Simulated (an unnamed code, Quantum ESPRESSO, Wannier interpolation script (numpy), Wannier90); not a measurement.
# Turning the moments of Fe

Aim: see how the Hall vector of Fe follows the direction of the moments.

Calculated with the unnamed code; PBEsol, plane waves, spinors with spin–orbit coupling; Wannier interpolation.

**What experiment says.** Anomalous Hall conductivity: 1032 S/cm (counted along the magnetisation); bulk iron, as quoted in X. Wang, D. Vanderbilt, J. R. Yates and I. Souza, arXiv:0708.0858 (2007), Table II.

The database entry behind the starting cell differs from later determinations by our own check (an axis about 0.7 % long against later determinations), so it need not match the best structure at ambient conditions.

### Step 1. The starting structure

The structure is cubic, space group Im-3m (No. 229). The conventional cell has a = 2.886 Å, b = 2.886 Å, c = 2.886 Å, α = 90.00°, β = 90.00°, γ = 90.00°. Fe has 8 Fe at 2.50 Å nearest.

The cell is taken from the Crystallography Open Database. 

### Step 2. The state with spin–orbit coupling, the unnamed code

Anomalous and spin Hall currents need spin–orbit coupling here, so the states are spinors from the start. The run fixes the density and the energy scale for the windows of the Wannier step. With the coupling on, the direction of the moments lowers the symmetry and decides which components may be finite. A path through the zone is solved too, as a test for the model.

Starting order: parallel moments, majority spin along (0.00, 0.00, 1.00).

File input.yaml:

```yaml
crystal:
  lattice:
    - [-1.443, 1.443, 1.443]
    - [1.443, -1.443, 1.443]
    - [1.443, 1.443, -1.443]
  atoms:
    - { symbol: Fe, position: [0.0, 0.0, 0.0], spin: 2.8, spin_axis: [0.0, 0.0, 1.0] }
kpoints:
  mp_grid: { grid: [10, 10, 10] }
  band_path:
    path:
      - [0.0, 0.0, 0.0]
      - [0.5, -0.5, 0.5]
      - [0.0, 0.0, 0.5]
      - [0.0, 0.0, 0.0]
      - [0.25, 0.25, 0.25]
      - [0.5, -0.5, 0.5]
    npoints: 15
scf:
  occupations: { method: fermi_dirac, width: 0.05 }
  n_extra_bands: 12
  max_iter: 120
hamiltonian:
  xc: pbesol
  pseudopotentials: { kind: nc_fr }
magnetization:
  noncollinear: true
  spin_orbit: true
basis:
  ecutwfc: 980.0
output:
  write_bands: true
  eigenvalues: true
checkpoint:
  write: ck
```

The run is started by

```bash
$ dft run input.yaml --threads 2 --pin off --max-ram 6144MiB --backend cpu --events-out ev --progress --plain --runs-dir out
```

Numbers of over 12 decimals in the logs are rounded to 6 here.

Log:

```text
Warning: basis.ecutwfc = 980 eV is below the records' recommended 1224.512381 eV, and the density's cutoff is lower with it unless basis.ecutrho_ratio is high enough to keep the records' density cutoff: compare with a run at a higher cutoff
scf.n_extra_bands = 12 over 16 filled bands (N_el = 16.0): the run solves 28 bands
Engine: dft, aarch64-unknown-linux-gnu
Pseudopotentials: kind: nc_fr
[...]
k-point 0: bands = [... 12 lower, 14.8997, 16.0114, 16.0190, 16.9990, 17.0205, 17.0520, 18.9034, 18.9045, ... 8 higher]
  k-point 1: bands = [... 12 lower, 15.0866, 15.9297, 16.0433, 16.9047, 16.9947, 17.2621, 18.7859, 18.9307, ... 8 higher]
  k-point 2: bands = [... 12 lower, 15.6397, 15.8363, 16.0712, 16.5881, 16.8234, 17.8799, 18.6092, 18.9660, ... 8 higher]
  k-point 101: bands = [... 12 lower, 17.0883, 17.1231, 17.1576, 19.5477, 19.5834, 19.6184, 26.4202, 26.4805, ... 8 higher]
[key lines of the parts left out:]
SCF converged after 14 iterations
Magnetization: |M| = 2.2610 μB,  M = (-0.0000, -0.0000, +2.2610) μB
Free energy (F): -3406.673950 eV
Fermi energy:    17.109115 eV
```

Wall time 19 s (2 threads of Arm Neoverse V2, shared host); peak memory 0.4 GiB.

This step gave:

```
Fermi energy  : 17.11 eV
magnetization : 2.261 μB
```

The run ends ferromagnetic, in the typed pattern.

The cutoff lies under the one recommended for these potentials, to save time; total energies need not be converged at it.

### Step 3. Wannier functions

Hall sums need up to millions of k-points, far too many to solve directly. Wannier functions carry the Hamiltonian from a coarse mesh to any point. States in the frozen window are kept exactly on the mesh, and the wide outer window gives the s and p orbitals states to project on.

Trial orbitals: Fe 4s, Fe 4p and Fe 3d (18 spinor functions). The windows are counted from the Fermi energy of the run before: outer to 47.4 eV above it, frozen to 3.0 eV.

input.yaml, the sections that differ from step 2:

```yaml
kpoints:
  mp_grid: { grid: [10, 10, 10] }
checkpoint:
  read: ck
  post_process_only: true
output:
  wannier:
    kmesh: [7, 7, 7]
    projections:
      - { species: Fe, l: s, shell: 4 }
      - { species: Fe, l: p, shell: 4 }
      - { species: Fe, l: d, shell: 3 }
    seedname: w
    disentanglement: { window: [8.8, 64.52], frozen_window: [8.8, 20.11] }
# crystal, scf, hamiltonian, magnetization, basis: as in step 2
```

Log:

```text
[...]
Fe: the file doesn't list 4p, so it is added from the neutral free atom
[...]
Crystal: 1 atoms, lattice volume = 12.019 Å³
Basis set: ecut = 980 eV, 887 PW (Γ)
Bands: 28, of which v1, the nominal top of the filled ones, is band 16 counted from 1 (15 counted from 0)
Symmetry: 8 space group operations + 8 with time reversal
[...]
k-points: 102 of 1000 (time reversal used)
[...]
--- Band table (eV; the first three rows and the last of 102) ---
  k-point 0: bands = [... 12 lower, 14.8997, 16.0114, 16.0190, 16.9990, 17.0205, 17.0520, 18.9034, 18.9045, ... 8 higher]
  k-point 1: bands = [... 12 lower, 15.0866, 15.9297, 16.0433, 16.9047, 16.9947, 17.2621, 18.7859, 18.9307, ... 8 higher]
  k-point 2: bands = [... 12 lower, 15.6397, 15.8363, 16.0712, 16.5881, 16.8234, 17.8799, 18.6092, 18.9660, ... 8 higher]
  k-point 101: bands = [... 12 lower, 17.0883, 17.1231, 17.1576, 19.5477, 19.5834, 19.6184, 26.4202, 26.4805, ... 8 higher]
[key lines of the parts left out:]
Magnetization: |M| = 2.2610 μB,  M = (-0.0000, -0.0000, +2.2610) μB
Free energy (F): -3406.673950 eV
Fermi energy:    17.109115 eV
```

Elapsed: 36 s, on 2 threads; peak memory 1.1 GiB; 68 s of CPU time.

The run warns that some states missed the solver's threshold; the test on the path below shows whether that reached the model.

The run wrote the overlaps, projections and energies for the next step.

### Step 4. Berry-phase sums

The Berry curvature peaks sharply where spin–orbit coupling splits states near the Fermi energy, so the sum is repeated on finer meshes, and a temperature smooths the occupation step.

A script picks the subspace from the projections, lowers the spread by a short descent, and takes spin and orbital operators from the orthonormalised projections. Pairs of states closer than 0.02 eV are damped in the spin and orbital sums (the key broadening serves the optics alone). Meshes are rounded to multiples of the Wannier mesh, and the results are averaged over the point group, which imposes its zeros and equalities. The tops of the windows are set anew from the energies on the Wannier mesh. The key l_leaves_out drops the listed p shells from the orbital operator. Vectors are given as (σ_yz, σ_zx, σ_xy). The axis is that of the majority spin, which the programs print as a positive magnetization (up less down electrons); the magnetic moment of electrons points against their spin, so papers that count along it give the other sign.

File berry.in:

```
seed = w
model = projections
fermi_energy = 17.10912
temperature = 300
threads = 2
electrons = 8
moments = -0.000 -0.000 2.240
meshes = 35 35 35  70 70 70  105 105 105
reduce_mesh = true
outer_window = 8.8 61.87
frozen_window = 8.8 20.11
subspace_iterations = 15
spread_steps = 150
start = atomic
l_leaves_out = 2  # p shells of the metals
broadening = 0.1
plane = -0.5 -0.5 -0.0  1 0 0  0 1 0
plane_points = 61
node_window = 0.2
node_mesh = 14
tight_binding_limit = true
bands_file = bands.tsv
path = 0 0 0  0.5 -0.5 0.5  -0 0 0.5  0 0 0  0.25 0.25 0.25  0.5 -0.5 0.5
check_window = 1.5
```

The run is started by

```bash
$ python berry.py berry.in
```

Log:

```text
Wannier interpolation of Berry-phase quantities

 bands 44, functions 18, k-points 343 (7 7 7), neighbours 12
 states in the outer window: 28 to 34; frozen: 10 to 12
 subspace: Omega_I = 10.7617 A^2 after 15 iterations; least singular value of the projections 7.73e-02; spread descent 15 steps; share on the trial orbitals 0.9907
 total spread 17.5047 A^2
   n      centre (A)                     spread (A^2)
   1    0.0000    0.0000    0.0000     1.3996
   2    0.0000    0.0000    0.0000     1.4373
   3    0.0000    0.0000    0.0000     1.6081
   4    0.0000    0.0000    0.0000     1.6615
   5    0.0000    0.0000    0.0000     1.6081
   6    0.0000    0.0000    0.0000     1.6615
[...]
sums are averaged over 16 operations of the point group (8 with time reversal)
 Fermi level of the model for 8 electrons at 300 K: 17.1003 eV (-9 meV from the typed one)

 bands on the path within 1.5 eV of the Fermi level: miss against the run's own, r.m.s. 7.0 meV, largest 26 meV (696 levels)
 model ready after 11 s

 anomalous Hall conductivity at the Fermi level (S/cm)
   mesh            T = 0: yz          zx          xy    |  T: yz          zx          xy       seconds   points summed
   35   35   35          0.0         0.0      -742.3  |         0.0         0.0      -732.2       9.7     42875
   70   70   70          0.0         0.0      -756.1  |         0.0         0.0      -665.8       7.9     34986
  105  105  105          0.0         0.0      -767.6  |         0.0         0.0      -755.5      22.1     98784
 mesh 35 35 35: spin Hall z:xy x:yz y:zx      74.5     554.6     546.6; orbital    2253.5    2305.1    2265.7; Nernst   0.000   0.000  -0.688
 mesh 70 70 70: spin Hall z:xy x:yz y:zx      66.2     499.4     496.1; orbital    2327.7    2349.0    2348.0; Nernst   0.000   0.000  -1.547
 mesh 105 105 105: spin Hall z:xy x:yz y:zx      85.3     651.1     671.0; orbital    2298.6    2310.7    2312.7; Nernst   0.000   0.000  -0.732
 without the off-diagonal position elements, mesh 70 70 70, at T:         0.0         0.0      -660.9
 largest part removed by the averaging on the shifted mesh 35 35 35 (noise of model and mesh): ahc 7, shc 110, ohc 38

 at the Fermi level, T = 300 K: states below 8.000, density of states 1.123 /eV a cell
 anomalous Nernst conductivity yz zx xy (A/(m K)):     0.000     0.000    -0.732
 plasma energies xx yy zz (eV):    6.176    6.176    6.151
 spin moment of the model (muB):    0.000    0.000    2.314
 orbital moment about the atoms (muB):   0.0000   0.0000   0.0554
 spin Hall conductivity ((hbar/e) S/cm); rows current, columns field
   x         0.0        0.0        0.0
             0.0        0.0      651.1
             0.0     -671.0        0.0
   y         0.0        0.0     -651.1
             0.0        0.0        0.0
           671.0        0.0        0.0
   z         0.0       85.3        0.0
           -85.3        0.0        0.0
             0.0        0.0        0.0
 orbital (atom-centred) Hall conductivity ((hbar/e) S/cm); rows current, columns field
   x         0.0        0.0        0.0
             0.0        0.0     2310.7
             0.0    -2312.7        0.0
   y         0.0        0.0    -2310.7
             0.0        0.0        0.0
          2312.7        0.0        0.0
   z         0.0     2298.6        0.0
         -2298.6        0.0        0.0
             0.0        0.0        0.0
[...]
curvature map on 61 x 61 points: largest |Omega| x y z (A^2)       25.6       25.6       16.6

 touching points of neighbouring bands within 0.2 eV: 33 found (3 s; the search isn't exhaustive)
    k (fractional)              lower band  E-EF (eV)  Chern number
  -0.1589   0.1589   0.1764        8      -0.055 line or unresolved
   0.1589  -0.1589   0.1764        8      -0.055 line or unresolved
   0.1225  -0.1225  -0.1127        8      -0.096 line or unresolved
  -0.1225   0.1225  -0.1127        8      -0.096 line or unresolved
   0.0858  -0.0858   0.0926        8      -0.097 line or unresolved
  -0.0858   0.0858   0.0926        8      -0.097 line or unresolved
  -0.0780   0.0780  -0.0746        8      -0.094 line or unresolved
   0.0780  -0.0780  -0.0746        8      -0.094 line or unresolved
   0.0832  -0.0832   0.0783        8      -0.095 line or unresolved
  -0.1638   0.1638   0.1887        8      -0.050 line or unresolved
   0.1638  -0.1638   0.1887        8      -0.050 line or unresolved
   0.2449  -0.2449   0.4908        7       0.160 line or unresolved
  -0.2449   0.2449   0.4908        7       0.160 line or unresolved
   0.1822  -0.1822   0.1620        8      -0.051 line or unresolved
  -0.1822   0.1822   0.1620        8      -0.051 line or unresolved
   0.0343   0.0343  -0.0343        9      -0.052       -1
   0.2221  -0.2221  -0.4172        7      -0.037 line or unresolved
  -0.2221   0.2221  -0.4172        7      -0.037 line or unresolved
  -0.4707  -0.4707   0.4707        6       0.013       +1
  -0.2444   0.2444  -0.4847        7       0.155 line or unresolved
   0.2444  -0.2444  -0.4847        7       0.155 line or unresolved
   0.0744  -0.0744   0.0776        8      -0.094 line or unresolved
  -0.4229   0.4229   0.2251        7      -0.013 line or unresolved
   0.4229  -0.4229   0.2251        7      -0.013 line or unresolved
  -0.4983   0.4983  -0.2452        7       0.163 line or unresolved
   0.4983  -0.4983  -0.2452        7       0.163 line or unresolved
   0.4632  -0.4632  -0.2407        7       0.121 line or unresolved
  -0.4632   0.4632  -0.2407        7       0.121 line or unresolved
   0.2404  -0.2404  -0.4620        7       0.118 line or unresolved
  -0.2404   0.2404  -0.4620        7       0.118 line or unresolved
  -0.2213   0.2213   0.2261        9       0.135 line or unresolved
   0.2213  -0.2213   0.2261        9       0.135 line or unresolved
  -0.0343  -0.0343   0.0343        9      -0.052       +1

 done after 60 s
```

The job ended after 60 s (2 threads; peak memory 0.64 GiB; 1.8 min of CPU time).

The model follows the run's bands within 1.5 eV of the Fermi energy to 7.0 meV r.m.s. and 26 meV at worst, inside the 50 and 400 meV that were set as limits.

On the meshes from coarse to fine the Hall conductivity along the spin axis at 300 K reads -732, -666 and -756 S/cm. The last step changes it by about 12 %, so the sum is not converged.

On the meshes from coarse to fine the spin Hall component z:xy at 300 K reads 74, 66 and 85 (hbar/e) S/cm. The last step changes it by about 22 %, so the sum is not converged.

T = 300 K, mesh [105, 105, 105]. Table of anomalous Hall conductivity, xy by shift of the Fermi energy, zero at the neutral filling:

shift of the Fermi energy (eV), anomalous Hall conductivity, xy (S/cm) and a bar from the least value:
```
    -1.50        243 ############################
    -1.40        451 ##############################
    -1.35        541 ##############################
    -1.25         51 ###########################
    -1.20       -441 #########################
    -1.10      -1177 #####################
    -1.00      -1634 ###################
    -0.95      -1596 ###################
    -0.85       -161 ##########################
    -0.75        424 #############################
    -0.70        294 #############################
    -0.60        316 #############################
    -0.55        344 #############################
    -0.45       -157 ##########################
    -0.35       -391 #########################
    -0.30       -427 #########################
    -0.20       -582 ########################
    -0.10       -849 #######################
    -0.05       -838 #######################
     0.00       -756 #######################
     0.05       -730 #######################
     0.10       -844 #######################
     0.20      -5264 
     0.30      -3957 #######
     0.35      -1057 ######################
     0.45       -384 #########################
     0.55       -393 #########################
     0.60       -394 #########################
     0.70       -380 #########################
     0.75       -374 #########################
     0.85       -377 #########################
     0.95       -363 #########################
     1.00       -352 #########################
     1.10       -366 #########################
     1.20       -394 #########################
     1.25       -390 #########################
     1.35       -408 #########################
     1.40       -419 #########################
     1.50       -450 #########################
```

T = 300 K, mesh [105, 105, 105]. Spin Hall conductivity, z:xy against shift of the Fermi energy, zero at the neutral filling:

| shift of the Fermi energy (eV) | spin Hall conductivity, z:xy ((hbar/e) S/cm) |
| --- | --- |
| -1.50 | -195 |
| -1.40 | -186 |
| -1.30 | -245 |
| -1.20 | -289 |
| -1.10 | -62.8 |
| -1.00 | 249 |
| -0.90 | 816 |
| -0.80 | 242 |
| -0.65 | -74.7 |
| -0.55 | -18.5 |
| -0.45 | 29.5 |
| -0.35 | 94 |
| -0.25 | 133 |
| -0.15 | 100 |
| -0.05 | 90.5 |
| 0.00 | 85.3 |
| 0.05 | 64.6 |
| 0.15 | 22.3 |
| 0.25 | 1.5 |
| 0.35 | -75.9 |
| 0.45 | -89.1 |
| 0.55 | -93.8 |
| 0.65 | -94.5 |
| 0.80 | -82.9 |
| 0.90 | -71.8 |
| 1.00 | -54.6 |
| 1.10 | -41.8 |
| 1.20 | -30.2 |
| 1.30 | -15.6 |
| 1.40 | 6.9 |
| 1.50 | 32.6 |

### Step 5. Self-consistent run, the unnamed code

The moments are set along another axis, and the chain is run anew.

Starting order: parallel moments, majority spin along (0.58, 0.58, 0.58).

input.yaml, the sections that differ from step 3:

```yaml
crystal:
  lattice:
    - [-1.443, 1.443, 1.443]
    - [1.443, -1.443, 1.443]
    - [1.443, 1.443, -1.443]
  atoms:
    - { symbol: Fe, position: [0.0, 0.0, 0.0], spin: 2.8, spin_axis: [0.57735027, 0.57735027, 0.57735027] }
kpoints:
  mp_grid: { grid: [10, 10, 10] }
  band_path:
    path:
      - [0.0, 0.0, 0.0]
      - [0.5, -0.5, 0.5]
      - [0.0, 0.0, 0.5]
      - [0.0, 0.0, 0.0]
      - [0.25, 0.25, 0.25]
      - [0.5, -0.5, 0.5]
    npoints: 15
output:
  write_bands: true
  eigenvalues: true
checkpoint:
  write: ck
# scf, hamiltonian, magnetization, basis: as in step 3
```

The run is started by

```bash
$ dft run input.yaml --threads 2 --pin off --max-ram 6144MiB --backend cpu --events-out ev --progress --plain --runs-dir out
```

Log:

```text
[...]
Crystal: 1 atoms, lattice volume = 12.019 Å³
Basis set: ecut = 980 eV, 887 PW (Γ)
Bands: 28, of which v1, the nominal top of the filled ones, is band 16 counted from 1 (15 counted from 0)
Symmetry: 6 space group operations + 6 with time reversal
[...]
k-points: 116 of 1000 (time reversal used)
[...]
k-point 0: bands = [... 12 lower, 14.8989, 16.0150, 16.0154, 16.9965, 17.0255, 17.0497, 18.9040, 18.9040, ... 8 higher]
  k-point 1: bands = [... 12 lower, 15.0839, 15.9343, 16.0392, 16.9002, 17.0014, 17.2599, 18.7866, 18.9301, ... 8 higher]
  k-point 2: bands = [... 12 lower, 15.6372, 15.8433, 16.0664, 16.5853, 16.8270, 17.8786, 18.6107, 18.9653, ... 8 higher]
  k-point 115: bands = [... 12 lower, 17.0887, 17.1223, 17.1580, 19.5478, 19.5832, 19.6185, 26.4204, 26.4803, ... 8 higher]
[key lines of the parts left out:]
SCF converged after 14 iterations
Magnetization: |M| = 2.2611 μB,  M = (+1.3054, +1.3054, +1.3054) μB
Free energy (F): -3406.673949 eV
Fermi energy:    17.109121 eV
```

Elapsed: 21 s, on 2 threads; peak memory 0.42 GiB.

Read from the output:

- Fermi energy: 17.11 eV
- magnetization: 2.261 μB

The run ends ferromagnetic, in the typed pattern.

### Step 6. Overlaps and projections

The Wannier step is made anew for this run.

Trial orbitals: Fe 4s, Fe 4p and Fe 3d (18 spinor functions). The windows are counted from the Fermi energy of the run before: outer to 47.4 eV above it, frozen to 3.0 eV.

input.yaml, the sections that differ from step 5:

```yaml
kpoints:
  mp_grid: { grid: [10, 10, 10] }
checkpoint:
  read: ck
  post_process_only: true
output:
  wannier:
    kmesh: [7, 7, 7]
    projections:
      - { species: Fe, l: s, shell: 4 }
      - { species: Fe, l: p, shell: 4 }
      - { species: Fe, l: d, shell: 3 }
    seedname: w
    disentanglement:
      window: [8.8, 64.52]
      frozen_window: [8.8, 20.11]
      conv_tol: 1.0e-07
      mix: 1.0
    minimise: true
    conv_tol: 1.0e-05
    max_iter: 1500
    write_tb: true
    ahc: { kmesh: [21, 21, 21], sigma_tolerance_s_per_cm: 50.0 }
# crystal, scf, hamiltonian, magnetization, basis: as in step 5
```

Log:

```text
[...]
Fe: the file doesn't list 4p, so it is added from the neutral free atom
[...]
Crystal: 1 atoms, lattice volume = 12.019 Å³
Basis set: ecut = 980 eV, 887 PW (Γ)
Bands: 28, of which v1, the nominal top of the filled ones, is band 16 counted from 1 (15 counted from 0)
Symmetry: 6 space group operations + 6 with time reversal
[...]
k-points: 116 of 1000 (time reversal used)
[...]
WARN: <dir> 300 periodic images of 300 elements of H(R) lie 4.88e-4 to 1.95e-3 Å beyond their element's nearest image, near the 9.77e-4 Å window within which an element is shared among its images; whether they share it moves the interpolated H(k) by 8.6e-3 eV (Frobenius norm, root mean square over the Brillouin zone); at the model's own mesh points H(k) does not change
[key lines of the parts left out:]
Magnetization: |M| = 2.2611 μB,  M = (+1.3054, +1.3054, +1.3054) μB
Free energy (F): -3406.673949 eV
Fermi energy:    17.109121 eV
```

The job ended after 62 s (2 threads; peak memory 1.1 GiB; 2 min of CPU time).

Numbers from this step:

| Quantity | Value |
| --- | --- |
| gauge-invariant spread | 10.45 Å² |
| total spread | 12.91 Å² |
| line searches of the spread | 35 |
| subspace iterations | 43 |
| mean miss of frozen states between mesh points | 0.004477 eV |

The run warns that some states missed the solver's threshold; the test on the path below shows whether that reached the model.

[end of part 1 of 2]

[Logs and program files are shortened in this print: banners, set-up blocks, solver, clock and traceback lines can be left out without a mark of their own.]

[Logs are printed without paths, hosts, clocks, repeated set-up lines and the standing remarks that a program may print on its own settings, such as how far it seeks lower states.]

[Hosts, paths, dates, database ids (printed as entryN), source tags and the programs' standing remarks are cut or masked in the printed files.]

[Where a cell is said to come from a database of computed structures, the database is the Materials Project.]

[Lattice constants of own cells that a recipe calls measured were typed without a cited source.]

[This study's Quantum ESPRESSO runs used version 7.5.]
